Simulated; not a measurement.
# ZnSnN2 (Pna2_1): converging the G0W0 gap, part 2 of 2

How do accuracy and time trade against each other in G0W0 on ZnSnN2 (Pna2_1)?

G0W0 on PBE, plane waves, PAW; PAW set soft_1. Known limits of the many-body steps: not at the basis limit; screening runs away on this mesh; d shell near the gap, gap tends to lie low; no spin-orbit coupling; coarse k mesh.

So far. Step 4 (1088 empty bands, screening to 170 eV): Against the run with 2×2×4 mesh, 505 empty bands, screening to 102 eV, PAW set soft_1 files, the gap moves by +0.03 eV.

**5. Changing the k mesh: 2×2×2 mesh, 505 empty bands, screening to 102 eV, PAW set soft_1 files**

A second mesh at equal bands and cutoff isolates the sampling error. Bands and cutoff differ from the step before, so it is read against an earlier run that matches them.

input.yaml

```yaml
crystal:
  lattice:
    - [5.8542731, 0.0, 0.0]
    - [0.0, 6.7374542, 0.0]
    - [0.0, 0.0, 5.48058331]
  atoms:
    - { symbol: Zn, position: [0.58306262, 0.87494525, 0.99881237] }
    - { symbol: Zn, position: [0.41693738, 0.12505475, 0.49881237] }
    - { symbol: Zn, position: [0.91693738, 0.37494525, 0.49881237] }
    - { symbol: Zn, position: [0.08306262, 0.62505475, 0.99881237] }
    - { symbol: Sn, position: [0.58840042, 0.37506264, 0.9992746] }
    - { symbol: Sn, position: [0.41159958, 0.62493736, 0.4992746] }
    - { symbol: Sn, position: [0.91159958, 0.87506264, 0.4992746] }
    - { symbol: Sn, position: [0.08840042, 0.12493736, 0.9992746] }
    - { symbol: "N", position: [0.58239595, 0.37436694, 0.37835473] }
    - { symbol: "N", position: [0.41760405, 0.62563306, 0.87835473] }
    - { symbol: "N", position: [0.91760405, 0.87436694, 0.87835473] }
    - { symbol: "N", position: [0.08239595, 0.12563306, 0.37835473] }
    - { symbol: "N", position: [0.57971582, 0.87578583, 0.37355931] }
    - { symbol: "N", position: [0.42028418, 0.12421417, 0.87355931] }
    - { symbol: "N", position: [0.92028418, 0.37578583, 0.87355931] }
    - { symbol: "N", position: [0.07971582, 0.62421417, 0.37355931] }
kpoints:
  mp_grid: { grid: [2, 2, 2] }
hamiltonian:
  xc: pbe
  pseudopotentials: { kind: paw, paw: { folder: soft_1 } }
scf:
  occupations: { method: fixed }
gw:
  n_empty_bands: 505
  ecut_chi: 102
  qp_bands: [v4, c4]
  qp_kpoints: band_edges
  screening: { model: contour_deformation }
```

Launch:

```sh
dft run input.yaml --threads 2 --pin off --max-ram 92160MiB --backend cuda --events-out ev --progress --plain --runs-dir out --devices 1 --max-vram 13GiB
```

Numbers of over 12 decimals in the logs are rounded to 6 here.

The program printed:

```text
GPUs: using 1 of 1 available (devices: 1).
[...]
GPU FFT provider: cuFFT
GPU libraries: cuBLAS 13.8.2, cuFFT 12.4.0, cuSOLVER 12.3.4
Crystal: 16 atoms, lattice volume = 216.170 Å³
Basis set: ecut = 420 eV, 4231 PW (Γ)
Bands: 88, of which v1, the nominal top of the filled ones, is band 72 counted from 1 (71 counted from 0)
Symmetry: 4 space group operations
[...]
k-points: 8
[...]
0    76     14.1126    -9.5136    -4.4783   -14.2288  0.7534    14.3512    14.3495  root
[...]
7    73     13.4884   -11.2254    -4.4944   -16.2111  0.7345    13.9885    13.9796  root
     7    74     13.4884   -11.2254    -4.4944   -16.2111  0.7345    13.9885    13.9796  root
     7    75     13.5177   -11.0193    -4.4546   -15.9415  0.7347    13.9930    13.9853  root
     7    76     13.5177   -11.0193    -4.4546   -15.9415  0.7347    13.9930    13.9853  root
[key lines of the parts left out:]
SCF converged after 11 iterations
Free energy (F): -40444.011378 eV
Fermi energy:    9.822222 eV
```

Wall time 18 s (1 × NVIDIA H100 80GB HBM3 (shared by 6 runs) with 2 threads of AMD EPYC 7R13 (Zen 3), shared host); peak memory 1.9 GiB.

Numbers from this step:

```
bands summed                                 : 577
RPA ε∞ on this mesh (eigenvalues)            : 547.5, 739.3, 1176
plane waves in the screening matrix          : 511
G0W0 gap on the mesh                         : 0.6801 eV
k of the valence top                         : 0, 0, 0
k of the conduction bottom                   : 0, 0, 0
starting gap on the mesh                     : 0.1962 eV
least direct G0W0 gap on the computed points : 0.6801 eV
```

Against the run with 2×2×4 mesh, 505 empty bands, screening to 102 eV, PAW set soft_1 files, the gap moves by −0.06 eV.

**6. Changing the frequency model: 2×2×4 mesh, 505 empty bands, screening to 102 eV, plasmon pole, PAW set soft_1 files**

A plasmon pole stands in for the full frequency dependence of the screening; this run shows what that costs in accuracy.

input.yaml: that of step 5 with these lines changed.

```diff
@@ -23,3 +23,3 @@
 kpoints:
-  mp_grid: { grid: [2, 2, 2] }
+  mp_grid: { grid: [2, 2, 4] }
 hamiltonian:
@@ -34,2 +34,2 @@
   qp_kpoints: band_edges
-  screening: { model: contour_deformation }
+  screening: { model: godby_needs }
```

The program printed:

```text
GPUs: using 1 of 1 available (devices: 1).
[...]
GPU FFT provider: cuFFT
GPU libraries: cuBLAS 13.8.2, cuFFT 12.4.0, cuSOLVER 12.3.4
Crystal: 16 atoms, lattice volume = 216.170 Å³
Basis set: ecut = 420 eV, 4231 PW (Γ)
Bands: 88, of which v1, the nominal top of the filled ones, is band 72 counted from 1 (71 counted from 0)
Symmetry: 4 space group operations
[...]
k-points: 12 of 16 (time reversal used)
[...]
0    76     14.1119    -9.5250    -4.3871   -14.2301  0.8152    14.4305    14.4299  root
[...]
10    73     12.9408   -11.3739    -4.1414   -16.1267  0.7980    13.5541    13.5522  root
    10    74     13.0093   -11.3208    -4.1734   -16.1291  0.7974    13.6462    13.6442  root
    10    75     13.4039   -10.6539    -4.2055   -15.3893  0.8018    13.9352    13.9338  root
    10    76     13.4141   -10.8193    -4.2234   -15.5994  0.8022    13.9724    13.9708  root
[key lines of the parts left out:]
SCF converged after 11 iterations
Free energy (F): -40444.051426 eV
Fermi energy:    9.821875 eV
```

Wall time 55 s (1 × NVIDIA H100 80GB HBM3 (shared by 6 runs) with 2 threads); peak memory 2.5 GiB.

This step gave:

```yaml
bands_summed: 577
plasmon_pole_fit_frequency: 30.31 eV
rpa_eps_infinity_on_this_mesh_eigenvalues: 278.6, 393.0, 634.9
plane_waves_in_the_screening_matrix: 511
g0w0_gap_on_the_mesh: 0.7580 eV
k_of_the_valence_top: 0, 0, 0
k_of_the_conduction_bottom: 0, 0, 0
starting_gap_on_the_mesh: 0.1962 eV
least_direct_g0w0_gap_on_the_computed_points: 0.7580 eV
```

Against the run with 2×2×4 mesh, 505 empty bands, screening to 102 eV, PAW set soft_1 files, the gap moves by +0.015 eV.

**7. Changing the files: 2×2×4 mesh, 505 empty bands, screening to 102 eV, hard PAW files**

Other atomic data (hard PAW) test the pseudisation: the cutoff goes from 420 to 870 eV and the valence electrons from 144 to 208, which opens shells that were frozen.

This step: G0W0 on PBE, plane waves, PAW.

input.yaml: that of step 6 with these lines changed.

```diff
@@ -26,3 +26,3 @@
   xc: pbe
-  pseudopotentials: { kind: paw, paw: { folder: soft_1 } }
+  pseudopotentials: { kind: paw, source: dft }
 scf:
@@ -34,2 +34,2 @@
   qp_kpoints: band_edges
-  screening: { model: godby_needs }
+  screening: { model: contour_deformation }
```

The program printed:

```text
GPUs: using 1 of 1 available (devices: 1).
[...]
GPU FFT provider: cuFFT
GPU libraries: cuBLAS 13.8.2, cuFFT 12.4.0, cuSOLVER 12.3.4
Crystal: 16 atoms, lattice volume = 216.170 Å³
Basis set: ecut = 870 eV, 12571 PW (Γ)
Bands: 125, of which v1, the nominal top of the filled ones, is band 104 counted from 1 (103 counted from 0)
Symmetry: 4 space group operations
[...]
k-points: 12 of 16 (time reversal used)
[...]
0   108     15.9488    -9.5090    -4.4140   -14.2148  0.7445    16.2448    16.2406  root
[...]
10   105     14.7820   -11.3578    -4.2424   -16.1197  0.7296    15.3175    15.3015  root
    10   106     14.8510   -11.3058    -4.2817   -16.1234  0.7287    15.4040    15.3868  root
    10   107     15.2461   -10.6345    -4.2835   -15.3771  0.7326    15.7170    15.7052  root
    10   108     15.2566   -10.8014    -4.3121   -15.5894  0.7332    15.7454    15.7325  root
[key lines of the parts left out:]
SCF converged after 11 iterations
Free energy (F): -71904.423529 eV
Fermi energy:    11.654721 eV
```

The job ended after 76 s (1 × NVIDIA H100 80GB HBM3 (shared by 6 runs) with 2 threads; peak memory 3.8 GiB; 1.8 min of CPU time).

This step gave:

```
bands summed                                 : 609
RPA ε∞ on this mesh (eigenvalues)            : 246.7, 337.9, 531.2
plane waves in the screening matrix          : 511
G0W0 gap on the mesh                         : 0.7337 eV
k of the valence top                         : 0, 0, 0
k of the conduction bottom                   : 0, 0, 0
starting gap on the mesh                     : 0.2089 eV
least direct G0W0 gap on the computed points : 0.7337 eV
```

Against the run with 2×2×4 mesh, 505 empty bands, screening to 102 eV, PAW set soft_1 files, the gap moves by −0.009 eV.

**8. The runs together**

Times are wall times on 1 × NVIDIA H100 80GB HBM3 (shared by 6 runs) with 2 threads of AMD EPYC 7R13 (Zen 3), shared host, good to a factor of about two.

| mesh | files | frequency | bands summed | cutoff (eV) | start (eV) | G0W0 (eV) | time | host memory (GiB) |
| --- | --- | --- | --- | --- | --- | --- | --- | --- |
| 2×2×4 | PAW set soft_1 | contour deformation | 250 | 51 | 0.196 | 0.703 | 21 s | 1.5 |
| 2×2×4 | PAW set soft_1 | contour deformation | 577 | 102 | 0.196 | 0.743 | 33 s | 2.3 |
| 2×2×4 | PAW set soft_1 | contour deformation | 1160 | 170 | 0.196 | 0.771 | 88 s | 4.8 |
| 2×2×2 | PAW set soft_1 | contour deformation | 577 | 102 | 0.196 | 0.680 | 18 s | 1.9 |
| 2×2×4 | PAW set soft_1 | plasmon pole | 577 | 102 | 0.196 | 0.758 | 55 s | 2.5 |
| 2×2×4 | hard PAW | contour deformation | 609 | 102 | 0.209 | 0.734 | 76 s | 3.8 |

How the two edges are built up, in eV (the quasiparticle level is the starting level plus Σx plus Σc less Vxc):

| run | edge | start | Σx | Σc | Vxc | Z | QP |
| --- | --- | --- | --- | --- | --- | --- | --- |
| 250 bands | valence top | 9.82 | -25.76 | 3.97 | -21.81 | 0.71 | 9.84 |
| 250 bands | conduction bottom | 10.02 | -11.86 | -2.94 | -15.32 | 0.75 | 10.54 |
| 577 bands | valence top | 9.82 | -25.76 | 3.71 | -21.81 | 0.71 | 9.58 |
| 577 bands | conduction bottom | 10.02 | -11.86 | -3.16 | -15.32 | 0.75 | 10.32 |
| 1160 bands | valence top | 9.82 | -25.76 | 3.50 | -21.81 | 0.70 | 9.37 |
| 1160 bands | conduction bottom | 10.02 | -11.86 | -3.34 | -15.32 | 0.74 | 10.14 |

**9. Outcome**

```json
{"250 bands, 51 eV": "0.703 eV", "577 bands, 102 eV": "0.743 eV", "1160 bands, 170 eV": "0.771 eV", "estimated limit in bands and cutoff": "0.80 eV", "mesh and start": "2×2×4, PBE"}
```

What this shows: A line in one over the bands through the two highest rungs gives 0.80 eV, +0.03 eV from the top rung; the pair below gives 0.77 eV, in fair agreement. The rungs stand 0.10 eV (250 bands), 0.06 eV (577 bands) and 0.03 eV (1160 bands) from it. From 250 to 1160 bands the gap moves by +0.07 eV while the time grows 4.1-fold. Σc changes by −0.47 eV at the valence top and −0.40 eV at the conduction bottom, so the levels themselves move more than the gap between them. On the 2×2×2 mesh in place of 2×2×4 the gap differs by −0.06 eV, of which +0.00 eV is already in the start. The plasmon-pole model gives +0.02 eV against contour deformation, 3 % of the correction, and saved no time in this program. Hard PAW files move the gap by −0.01 eV at equal bands and cutoff, +0.01 eV of it in the start. The cheapest rung within 0.1 eV of this estimate is that with 250 bands (21 s). The 2×2×4 mesh is coarse for this cell (its supercell is 12 Å along the shortest edge). The RPA ε∞ on it, from the PBE start, is 276.53, 388.67 and 627.36; such meshes misread the long-range screening, most where the gap is narrow. On this mesh the RPA ε∞ passes 90, more than nearly any semiconductor shows; a coarse mesh does this where one point with a narrow direct gap carries much weight. The screening is then too strong, and the G0W0 gap should not be taken as the material's. A d shell, filled or nearly so, lies near the gap. One-shot GW converges very slowly in bands there, not always from below, and on a semilocal start the gap tends to come out low; starts rich in exact exchange can overshoot instead. The many-body steps are scalar-relativistic: spin-orbit coupling is not in them.

[Paths, hosts, dates, memory and timing lines, banners, echoed tables and standing remarks are left out of the program output.]

[Logs are printed without paths, hosts, clocks, repeated set-up lines and the standing remarks that a program may print on its own settings, such as how far it seeks lower states.]

[Runs of the session that timed out or met a known fault of the program may be left out.]

[Cells called generated may have been cut or substituted from an entry of the Crystallography Open Database or the Materials Project.]

[Hosts, paths, dates, database ids (printed as entryN), source tags and the programs' standing remarks are cut or masked in the printed files.]
